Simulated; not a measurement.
# Angle-resolved view of monolayer Ti5S8, part 2 of 3

Wanted: the bands by layer, the work function or ionisation potential, and valence spectra of monolayer Ti5S8.

DFT, LDA, plane-wave PAW, default files, scalar-relativistic.

So far, work function, upper face (eV): step 3 (relaxing the atoms) 5.72.

## (4) Bands by layer

The main run: bands along the zone's path, the projected DOS and the planar potential.

File input.yaml:

```yaml
crystal:
  lattice:
    - [3.2825820947, 0.0, 0.0]
    - [0.0, 5.7014607004, 0.0]
    - [0.0, 0.0, 23.7520917417]
  atoms:
    - { symbol: S, position: [0.0, 0.0542318405, 0.678782464] }
    - { symbol: S, position: [0.5, 0.5525782774, 0.676692788] }
    - { symbol: Ti, position: [0.5, 0.2140258585, 0.6188512414] }
    - { symbol: Ti, position: [0.0, 0.7261731114, 0.6188835794] }
    - { symbol: S, position: [0.5, 0.8829227152, 0.5560581841] }
    - { symbol: S, position: [0.0, 0.391534547, 0.5556434948] }
    - { symbol: Ti, position: [0.5, 0.2136142594, 0.4924851603] }
    - { symbol: S, position: [0.0, 0.0220308699, 0.4419408483] }
    - { symbol: S, position: [0.5, 0.5579295833, 0.4433188736] }
    - { symbol: Ti, position: [0.0, 0.3704975459, 0.3834893202] }
    - { symbol: Ti, position: [0.5, 0.8701314456, 0.3788891512] }
    - { symbol: S, position: [0.5, 0.2105471232, 0.3227646759] }
    - { symbol: S, position: [0.0, 0.7019190797, 0.3203257138] }
kpoints:
  mp_grid: { grid: [12, 8, 1] }
scf:
  occupations: { method: fermi_dirac, width: 0.05 }
  n_extra_bands: 13
hamiltonian:
  xc: lda
  pseudopotentials: { kind: paw }
output:
  forces: true
  write_potential: true
  volumetric_format: []
  efg: { contact_densities: true }
  dos:
    projected: true
    de: 0.05
    e_range: [-30, 12]
    method: { smearing: { sigma: 0.15, scheme: gaussian } }
  eigenstates:
    kpoints:
      - [0.5, 0.0, 0.0]
      - [0.45833333, 0.0, 0.0]
      - [0.41666667, 0.0, 0.0]
      - [0.375, 0.0, 0.0]
      - [0.33333333, 0.0, 0.0]
      - [0.29166667, 0.0, 0.0]
      # [... 28 more points ...]
      - [0.5, 0.16666667, 0.0]
      - [0.5, 0.08333333, 0.0]
    e_range: [-8.0, 4.0]
    unfold:
      supercell_matrix: [[1, 0, 0], [0, 1, 0], [0, 0, 1]]
      layers:
        axis: 3
        edges: [0.151919, 0.413329, 0.413429, 0.58737, 0.58747, 0.847188]
efield:
  axis: 3
  dipole_correction: true
```

Run with:

```bash
$ dft run input.yaml --threads 2 --pin off --max-ram 6144MiB --backend cpu --events-out ev --progress --plain --runs-dir out
```

Numbers of over 12 decimals in the logs are rounded to 6 here.

The log of the run:

```text
[...]
Crystal: 13 atoms, lattice volume = 444.533 Å³
Basis set: ecut = 420 eV, 8663 PW (Γ)
Bands: 67, of which v1, the nominal top of the filled ones, is band 54 counted from 1 (53 counted from 0)
Symmetry: 2 space group operations
[...]
k-points: 35 of 96 (time reversal used)
[...]
SCF iter   1: F=—  HF=-19226.889754 eV  |F-HF|=—  |Δ(HF+E_count)|=         —  Δρ=6.95e-3  dr2=6.32e-1  ethr=1.77e-3  p=0.006 e·Å  D=2.55e-3 V/Å  ΔV_dip=-0.06 eV  dr2_dipole=7.22e-2  V_vac-E_F(+/−)=5.91/5.98 eV  ⟨swp⟩=7.4  Hψ=10398  notcnv=0  defer=7
[...]
SCF iter   8: F=-19226.831935 eV  HF=-19226.831935 eV  |F-HF|=1.48e-8  |Δ(HF+E_count)|=   1.09e-7  Δρ=1.22e-6  dr2=1.73e-8  ethr=9.26e-11  p=0.011 e·Å  D=4.34e-3 V/Å  ΔV_dip=-0.10 eV  dr2_dipole=4.12e-9  V_vac-E_F(+/−)=5.73/5.83 eV  ⟨swp⟩=18.0  Hψ=19256  notcnv=0
SCF 1 converged in 8 iterations: F = -19226.831935 eV  dr2 = 1.73e-8
[...]
NSCF: frozen V_eff on 36 k-points
efield: sawtooth ramp at fractional position 0.9496 (kept from the solve that this one continues, or follows in the run), width 0.1000; the density the first Hamiltonian is built on has a dipole p = 0.011 e·Å; the dipole correction subtracts the counter field D = 4.34e-3 V/Å, which shifts the + side's vacuum level by -0.10 eV against the − side's; the planar-averaged density in the ramp window peaks in size at 3.7e-6 e/Å³
[...]
SCF converged after 8 iterations
Free energy (F): -19226.831935 eV
[...]
Internal energy: -19226.775409 eV  (E = F + TS)
E sigma→0 (E₀):  -19226.803672 eV
Entropy (-TS):   -0.056526 eV (-4.348 meV/atom)
Fermi energy:    2.006919 eV
Dipole field:    D = 0.004278 V/Å  (p = 0.010508 e·Å, saw-weighted, corrected)
Work function:   Φ+ = 5.7267 eV   Φ− = 5.8283 eV
[...]
--- Forces (eV/Å), atoms counted from 1 ---
  atom   1  S      0.00000000    -0.00483092     0.12663586
  atom   2  S      0.00000000     0.00601801     0.14238652
  atom   3  Ti     0.00000000    -0.01325654     0.13071197
  atom   4  Ti     0.00000000     0.00266461     0.10908373
  atom   5  S      0.00000000     0.00974907     0.04910891
  atom   6  S      0.00000000    -0.01237739     0.03007127
  atom   7  Ti     0.00000000     0.02253541     0.01613167
  atom   8  S      0.00000000    -0.01330493    -0.05408753
  atom   9  S      0.00000000     0.01256894    -0.03346513
  atom  10  Ti     0.00000000    -0.01152297    -0.12800212
  atom  11  Ti     0.00000000    -0.00939534    -0.12095343
  atom  12  S      0.00000000     0.00968898    -0.12543078
  atom  13  S      0.00000000     0.00145960    -0.14214298
  max |Σ_I F_I| component: 4.80e-5 eV/Å
--- PAW observables at the nuclei: V_zz in 10²¹ V/m², potentials from the cell's mean, atoms counted from 1 ---
  atom   1  S  V_zz =    -1.804291   η = 0.0146   by run symmetry: allowed
            electrostatic potential = -1628.008198 V   contact ρ = 19606.354548 e/Å³
  atom   2  S  V_zz =    -1.343528   η = 0.2114   by run symmetry: allowed
            electrostatic potential = -1628.044492 V   contact ρ = 19606.206371 e/Å³
  atom   3  Ti V_zz =    -3.466273   η = 0.2403   by run symmetry: allowed
            electrostatic potential = -2519.447909 V   contact ρ = 56419.207334 e/Å³
  atom   4  Ti V_zz =    -2.435667   η = 0.3563   by run symmetry: allowed
            electrostatic potential = -2519.419839 V   contact ρ = 56419.665347 e/Å³
  atom   5  S  V_zz =    +1.161946   η = 0.2070   by run symmetry: allowed
            electrostatic potential = -1627.477309 V   contact ρ = 19603.554009 e/Å³
  atom   6  S  V_zz =    -2.065681   η = 0.0172   by run symmetry: allowed
            electrostatic potential = -1627.119688 V   contact ρ = 19602.145649 e/Å³
  atom   7  Ti V_zz =    +2.128695   η = 0.4332   by run symmetry: allowed
            electrostatic potential = -2519.461096 V   contact ρ = 56416.931218 e/Å³
  atom   8  S  V_zz =    +0.561718   η = 0.8599   by run symmetry: allowed
            electrostatic potential = -1626.856484 V   contact ρ = 19602.079886 e/Å³
  atom   9  S  V_zz =    -1.154289   η = 0.5683   by run symmetry: allowed
            electrostatic potential = -1627.361965 V   contact ρ = 19603.700042 e/Å³
  atom  10  Ti V_zz =    -1.556288   η = 0.3060   by run symmetry: allowed
            electrostatic potential = -2519.381996 V   contact ρ = 56418.771510 e/Å³
  atom  11  Ti V_zz =    -2.478080   η = 0.1065   by run symmetry: allowed
            electrostatic potential = -2519.394688 V   contact ρ = 56419.270243 e/Å³
  atom  12  S  V_zz =    -1.868912   η = 0.2594   by run symmetry: allowed
            electrostatic potential = -1628.066739 V   contact ρ = 19606.358517 e/Å³
  atom  13  S  V_zz =    -2.927842   η = 0.3880   by run symmetry: allowed
            electrostatic potential = -1628.067603 V   contact ρ = 19606.539819 e/Å³
--- Band table (eV; the first three rows and the last of 35) ---
  k-point 0: bands = [... 50 lower, 1.0549, 1.5644, 1.5957, 1.6368, 2.0896, 2.1128, 2.2542, 2.3979, ... 9 higher]
  k-point 1: bands = [... 50 lower, 1.0169, 1.0975, 1.3324, 1.6171, 2.2124, 2.2505, 2.3098, 2.5073, ... 9 higher]
  k-point 2: bands = [... 50 lower, 0.7692, 0.9234, 1.0071, 1.7002, 2.1780, 2.2702, 2.3085, 2.7884, ... 9 higher]
  k-point 34: bands = [... 50 lower, 0.1510, 0.2907, 1.0181, 1.0352, 1.5870, 1.6268, 3.0919, 3.2250, ... 9 higher]
```

Wall time 2.8 min (2 threads of Arm Neoverse V1, shared host); peak memory 1.3 GiB; 5.6 min of CPU time.

Numbers from this step:

```yaml
free_energy: -19226.8319 eV
energy_at_zero_smearing: -19226.8037 eV
smearing_term_ts: 0.05653 eV
fermi_energy: 2.007 eV
zero_of_energy: Fermi level
share_of_occupied_states_in_no_projected_shell: 0.0115 of the occupied states in the window
dos_at_the_fermi_level: 7.048 states/eV/cell
work_function_upper_face: 5.726 eV
work_function_lower_face: 5.829 eV
```

A(k,E), total over k along the path and E. Zero: Fermi level.

Values in eV⁻¹, 12 rows by 16 columns, each cell a mean:
```
6.2 7.1 7.8 7.2 5.7 5.3 5.6 6.1 6.2 5.7 6.3 7.1 7.1 6.9 7.3 6.5
4.7 4.8 4.8 4.7 5.7 5.4 5.3 4.4 4.5 5.8 4.3 2.1 1.1 1.1 1.6 4.0
2.3 2.3 2.6 3.7 4.0 5.3 3.4 3.6 3.4 3.1 3.6 3.2 2.4 2.4 3.4 2.5
0.3 0.3 0.5 1.7 4.4 4.4 4.4 2.3 1.7 0.8 0.5 1.7 2.7 2.6 1.0 0.3
0.6 1.7 2.9 3.5 3.1 3.9 4.7 5.9 6.0 4.6 3.4 3.1 4.2 4.1 1.4 0.6
5.5 5.4 5.2 5.2 4.6 3.5 4.1 4.4 4.3 5.3 6.0 6.0 4.9 4.8 6.1 5.4
5.7 5.5 5.8 5.4 6.0 6.4 5.7 5.4 5.8 4.8 4.6 5.1 5.4 5.4 5.5 5.9
5.8 5.5 5.3 4.8 3.8 3.5 4.2 5.4 5.4 6.7 6.3 5.1 4.7 4.8 5.5 5.7
6.0 5.0 4.4 4.3 3.8 3.3 3.0 3.2 3.6 3.6 3.8 4.1 3.9 4.0 4.8 6.1
3.9 4.5 3.8 1.9 1.0 1.0 1.9 2.5 2.5 3.0 3.9 3.0 1.8 1.6 2.1 3.3
1.7 1.6 1.7 2.5 2.5 2.4 2.4 1.5 1.3 1.1 1.1 2.7 3.3 3.2 3.0 2.0
0.3 0.2 0.2 0.3 0.9 1.1 0.4 0.1 0.1 0.1 0.1 0.3 1.2 1.4 0.9 0.3
```
Columns: k along the path (Å⁻¹) from 0 to 3.02 (not evenly spaced); rows upwards: E (eV) from -7.7 to 1.82.

A(k,E), top over k along the path and E. Zero: Fermi level.

Ten even steps from '0' (0.02 eV⁻¹) to '9' (3.85 eV⁻¹), each cell a mean:
```
3456688866666554567654434578888998643
6666765543221234544455455532211122576
7777655555533455333345764210000000147
1111233444688744332345333310000003531
1111111223323223455531223355321354111
0000000001255532100001000112345311000
0000000013411243111000000000111100000
0000002343222223544321000000011000000
0002333321234445556676653334566631000
3443343345421122444556446764221257643
7678766644555544432234676556666665567
9964445776677754343322223344455557999
2244453223322234336664333333333322222
4444444432111123554456776533221122334
4455554322211111344333334443333333344
4443333333322333212222222233333334444
1111111112222211100000011222222222221
1111110000000001111111101110000000111
0000001111111111000000000011111111100
0000000000011100000000000000011100000
0000000000000000000000000000000000000
0000000000000000000000000000000000000
```
Columns: k along the path (Å⁻¹) from 0 to 3.02 (not evenly spaced); rows upwards: E (eV) from -7.7 to 1.82.

A(k,E), middle over k along the path and E. Zero: Fermi level.

Ten even steps from '0' (0.05 eV⁻¹) to '9' (4.31 eV⁻¹), each cell a mean:
```
5544445444455443333334434444444455555
3334434454332333334444444456544443333
3334432234332334333333332321111000013
2222234333443443322233211100000000222
3322223432223111111111344211100012333
0000000012244410000022101232111122100
0000000002433343222200000001222200000
0000001123234333332210000000000000000
0000111211222233233332321111233210000
1111111123110112333333122221111111111
1111223432333334422222222333333332111
2223344444567655565554543333344443322
2345442233443344324455456677766664322
6543334455333333333345555544444457766
4454545544554444576654443323344446644
7776554454222222225565554333332233587
4544444432222222221113454433333333344
6789775210000002345555567631100011356
4434665543322233333333335676533346764
3332002333333333211000000134555554333
0000000012333320000000000002344333210
0000000000000000000000000000011100000
```
Columns: k along the path (Å⁻¹) from 0 to 3.02 (not evenly spaced); rows upwards: E (eV) from -7.7 to 1.82.

A(k,E), bottom over k along the path and E. Zero: Fermi level.

Ten even steps from '_' (0.02 eV⁻¹) to '@' (3.57 eV⁻¹), each cell a mean:
```
****####%%@@@@%%##########******++++++****##****##%%@@@@@@@@@@@@@@@@%%****
******##########**==--::::----==++**##**++====++**++++++==----====++**##**
============------++==========++==------==++**++==--::....________....::==
::::::::::--======++**##**%%##**++----==****==::....________________..::::
::::::::::::::----------++--::::--====--....::====::......____....::==--::
________________..::::------....______........__..--==--::::::::==--..____
________________..::========++==--::::::______________::==++++==..________
__________..::--==++--==========++====--::..____________........__________
____..::--==--==--..--======++++++**##########**++====++**######--..______
==++++==--++======**==::..::::--==++++**####++**##****++--::::--##@@##++==
####%%%%##**++++==--============--::::::::--++**##############****++****##
@@%%++----==**####****######++==++++------::::::::::::--::::::--==**%%@@@@
::::==++**##==::::----::..::--::::==########++====--------------::::::::::
======++++--====--::::::::::--======----==++##%%##**++++======++==========
==++++++++++==--::::::::::::::::--==----::::----====--::::......::----====
++==----::------==----::::------::..::::::::......--======------====++++++
................::::::::::::::....________..........::----========--::....
....::::......__________________..............::::..__________________....
________..........____________..........................____________....__
________________..................____________________..............______
____________________________________________________________..____________
__________________________________________________________________________
```
Columns: k along the path (Å⁻¹) from 0 to 3.02 (not evenly spaced); rows upwards: E (eV) from -7.7 to 1.82.

Peaks of A(k,E) at the labelled points: for each region the eleven nearest the zero at most, each over 6 % of that point's highest, and the highest may be left out; weight and spread sum the levels within three half widths or 0.3 eV, so near peaks share levels. Peaks of the spectral function, the first 40 of 160 rows:

| point | weight on | E (eV) | A (1/eV) | weight near the peak | rms spread of levels (eV) |
| --- | --- | --- | --- | --- | --- |
| X | total | -4.06 | 8.532 | 5 | 0.188 |
| X | total | -3.78 | 4.853 | 3 | 0.129 |
| X | total | -3.08 | 12.19 | 5 | 0.089 |
| X | total | -2.56 | 9.916 | 4 | 0.083 |
| X | total | -0.06 | 3.984 | 2 | 0.116 |
| X | total | 0.16 | 4.145 | 2 | 0.116 |
| X | total | 0.78 | 6.42 | 4 | 0.138 |
| X | total | 0.98 | 8.405 | 5 | 0.174 |
| X | total | 1.2 | 7.126 | 4 | 0.129 |
| X | total | 1.66 | 8.419 | 3 | 0.116 |
| X | top | -4.56 | 1.792 | 0.764 | 0.156 |
| X | top | -4.22 | 2.705 | 1.126 | 0.101 |
| X | top | -3.78 | 1.233 | 0.509 | 0.136 |
| X | top | -3.12 | 5.009 | 2.273 | 0.098 |
| X | top | -2.58 | 4.496 | 1.709 | 0.081 |
| X | top | -0.08 | 0.743 | 0.28 | 0.112 |
| X | top | 0.16 | 0.617 | 0.28 | 0.112 |
| X | top | 0.8 | 3.149 | 2.13 | 0.129 |
| X | top | 0.98 | 4.597 | 2.337 | 0.156 |
| X | top | 1.68 | 1.705 | 1.449 | 0.12 |
| X | middle | -3.78 | 2.168 | 1.548 | 0.125 |
| X | middle | -3.24 | 1.102 | 0.603 | 0.125 |
| X | middle | -3 | 1.332 | 0.603 | 0.125 |
| X | middle | -2.54 | 1.333 | 0.557 | 0.087 |
| X | middle | -0.08 | 2.116 | 1.03 | 0.116 |
| X | middle | 0.14 | 1.865 | 1.03 | 0.116 |
| X | middle | 0.68 | 1.659 | 0.702 | 0.114 |
| X | middle | 0.98 | 1.699 | 0.98 | 0.177 |
| X | middle | 1.2 | 1.51 | 0.744 | 0.125 |
| X | middle | 1.66 | 3.922 | 1.266 | 0.079 |
| X | bottom | -4.06 | 2.48 | 1.205 | 0.183 |
| X | bottom | -3.78 | 1.45 | 0.941 | 0.127 |
| X | bottom | -3.08 | 6.335 | 2.123 | 0.052 |
| X | bottom | -2.54 | 4.218 | 1.734 | 0.081 |
| X | bottom | -0.06 | 1.131 | 0.689 | 0.112 |
| X | bottom | 0.16 | 1.663 | 0.689 | 0.112 |
| X | bottom | 0.76 | 1.695 | 0.944 | 0.144 |
| X | bottom | 1 | 2.155 | 1.681 | 0.174 |
| X | bottom | 1.24 | 3.209 | 1.435 | 0.117 |
| X | bottom | 1.68 | 2.816 | 2.154 | 0.13 |

The DOS has structure finer than the step of the table below, so its rows give means over 1 eV, whole bins alone (the curve runs from -17.1 to 1.57 eV). Peaks (eV: height): total -12.1: 10.5, -4.8: 10.4, -4.1: 12.8, -3.1: 13.6; S 3p -4.8: 7.37, -4.1: 9.15, -3.1: 9.06, -2.5: 8.54; Ti 3d -3.0: 4.20, 0.3: 7.17; S 3s -12.1: 9.09; Ti 4s -14.3: 0.805, -13.6: 0.576, -6.3: 0.548, -5.0: 0.388.

* holds the states left over by the projection beside any projected weight of its own. The DOS by E, zero at the Fermi level; means over each step; values in states/eV/cell:

| E (eV) | total | S 3p | Ti 3d | S 3s | Ti 4s | Ti 4p* |
| --- | --- | --- | --- | --- | --- | --- |
| -16 | 0.00203 | 1.3e-5 | 0 | 0.00108 | 9.1e-4 | 1.1e-5 |
| -15 | 1.07 | 0.0172 | 0.0217 | 0.645 | 0.378 | 0.0105 |
| -14 | 3.57 | 0.0779 | 0.237 | 2.62 | 0.585 | 0.0404 |
| -13 | 6.24 | 0.112 | 0.472 | 5.11 | 0.468 | 0.0571 |
| -12 | 5.12 | 0.0882 | 0.432 | 4.36 | 0.186 | 0.0425 |
| -11 | 4.0e-5 | 0 | 0 | 3.5e-5 | 0 | 3.8e-7 |
| -10 | 0 | 0 | 0 | 0 | 0 | 0 |
| -9 | 0 | 0 | 0 | 0 | 0 | 0 |
| -8 | 0.00108 | 7.2e-4 | 1.5e-4 | 1.3e-5 | 1.8e-4 | 1.1e-5 |
| -7 | 1.66 | 1.14 | 0.264 | 0.0453 | 0.194 | 0.0206 |
| -6 | 5.74 | 4.16 | 0.992 | 0.130 | 0.370 | 0.0885 |
| -5 | 8.08 | 5.74 | 1.66 | 0.184 | 0.322 | 0.173 |
| -4 | 10.6 | 7.42 | 2.68 | 0.161 | 0.130 | 0.199 |
| -3 | 11.8 | 8.03 | 3.24 | 0.244 | 0.103 | 0.225 |
| -2 | 8.45 | 6.29 | 1.71 | 0.179 | 0.0817 | 0.181 |
| -1 | 2.83 | 1.52 | 1.18 | 0.0288 | 0.0118 | 0.0884 |
| 0 | 6.78 | 1.24 | 5.18 | 0.0638 | 0.0307 | 0.260 |
| 1 | 10.4 | 1.59 | 8.31 | 0.0946 | 0.0656 | 0.293 |

Sums over each group's atoms; a table of it gives point samples, which can step over narrow peaks. The DOS of the group by E, zero at the Fermi level; 7 of 12 lines; values in states/eV:

| E (eV) | other layers: S 3p | layer 3: S 3p | layer 1: S 3p | layer 2: Ti 3d | other layers: Ti 3d | middle: Ti 3d | other layers: S 3s |
| --- | --- | --- | --- | --- | --- | --- | --- |
| -16.0 | 0 | 0 | 0 | 0 | 0 | 0 | 0 |
| -15.5 | 1.8e-4 | 9.8e-5 | 3.8e-5 | 2.2e-5 | 1.1e-4 | 8.8e-5 | 0.0182 |
| -15.0 | 0.0111 | 0.00573 | 8.9e-4 | 0.00235 | 0.0100 | 0.00651 | 0.570 |
| -14.5 | 0.0243 | 0.0124 | 0.00288 | 0.00667 | 0.0313 | 0.0218 | 0.820 |
| -14.0 | 0.0373 | 0.0295 | 0.00681 | 0.0296 | 0.111 | 0.126 | 1.65 |
| -13.5 | 0.0561 | 0.0461 | 0.0100 | 0.129 | 0.161 | 0.168 | 2.14 |
| -13.0 | 0.0448 | 0.0323 | 0.0222 | 0.251 | 0.0897 | 0.100 | 1.64 |
| -12.5 | 0.0680 | 0.00889 | 0.0609 | 0.263 | 0.209 | 0.0127 | 2.43 |
| -12.0 | 0.0623 | 0.00766 | 0.0368 | 0.273 | 0.342 | 0.00391 | 3.43 |
| -11.5 | 2.0e-4 | 4.7e-6 | 2.3e-5 | 2.4e-4 | 0.00153 | 4.2e-6 | 0.0136 |
| -11.0 | 0 | 0 | 0 | 0 | 0 | 0 | 0 |
| -10.5 | 0 | 0 | 0 | 0 | 0 | 0 | 0 |
| -10.0 | 0 | 0 | 0 | 0 | 0 | 0 | 0 |
| -9.5 | 0 | 0 | 0 | 0 | 0 | 0 | 0 |
| -9.0 | 0 | 0 | 0 | 0 | 0 | 0 | 0 |
| -8.5 | 0 | 0 | 0 | 0 | 0 | 0 | 0 |
| -8.0 | 0 | 0 | 0 | 0 | 0 | 0 | 0 |
| -7.5 | 0.0119 | 0.00431 | 1.1e-4 | 5.9e-4 | 0.00171 | 0.00116 | 1.8e-4 |
| -7.0 | 0.712 | 0.249 | 0.00905 | 0.0350 | 0.103 | 0.0788 | 0.0215 |
| -6.5 | 2.06 | 1.11 | 0.109 | 0.197 | 0.324 | 0.252 | 0.0807 |
| -6.0 | 2.52 | 2.36 | 0.191 | 0.427 | 0.362 | 0.397 | 0.0643 |
| -5.5 | 1.92 | 1.03 | 0.321 | 0.227 | 0.277 | 0.379 | 0.0653 |
| -5.0 | 3.07 | 1.97 | 1.38 | 0.569 | 0.661 | 0.481 | 0.0844 |
| -4.5 | 3.31 | 1.76 | 1.57 | 0.820 | 1.02 | 0.613 | 0.0694 |
| -4.0 | 3.94 | 2.21 | 1.94 | 1.18 | 1.11 | 0.438 | 0.0952 |
| -3.5 | 3.22 | 2.07 | 1.44 | 1.24 | 1.13 | 0.246 | 0.0772 |
| -3.0 | 3.78 | 1.92 | 2.81 | 2.07 | 1.52 | 0.298 | 0.109 |
| -2.5 | 4.04 | 1.08 | 3.12 | 0.992 | 1.06 | 0.402 | 0.181 |
| -2.0 | 3.54 | 0.966 | 2.57 | 0.701 | 0.855 | 0.270 | 0.0925 |
| -1.5 | 1.34 | 0.556 | 0.927 | 0.380 | 0.435 | 0.174 | 0.0249 |
| -1.0 | 0.655 | 0.246 | 0.348 | 0.206 | 0.401 | 0.343 | 0.0168 |
| -0.5 | 0.530 | 0.146 | 0.230 | 0.581 | 0.837 | 0.667 | 0.0172 |
| 0.0 | 0.641 | 0.178 | 0.525 | 2.29 | 1.98 | 1.36 | 0.0349 |
| 0.5 | 0.366 | 0.231 | 0.344 | 2.50 | 1.54 | 0.865 | 0.0208 |
| 1.0 | 0.903 | 0.438 | 0.396 | 3.30 | 3.63 | 1.99 | 0.0546 |
| 1.5 | 1.08 | 0.541 | 0.416 | 4.49 | 4.73 | 2.44 | 0.0620 |

(Part 2 of 3 ends here.)

[Logs are printed without paths, hosts, clocks, repeated set-up lines and the standing remarks that a program may print on its own settings, such as how far it seeks lower states.]

[Hosts, paths, dates, database ids (printed as entryN), source tags and the programs' standing remarks are cut or masked in the printed files.]

[Maps of the electrostatic potential energy from the program leave out the sawtooth potential of an applied field or a dipole correction, so their vacuum need not be flat; work functions include it.]
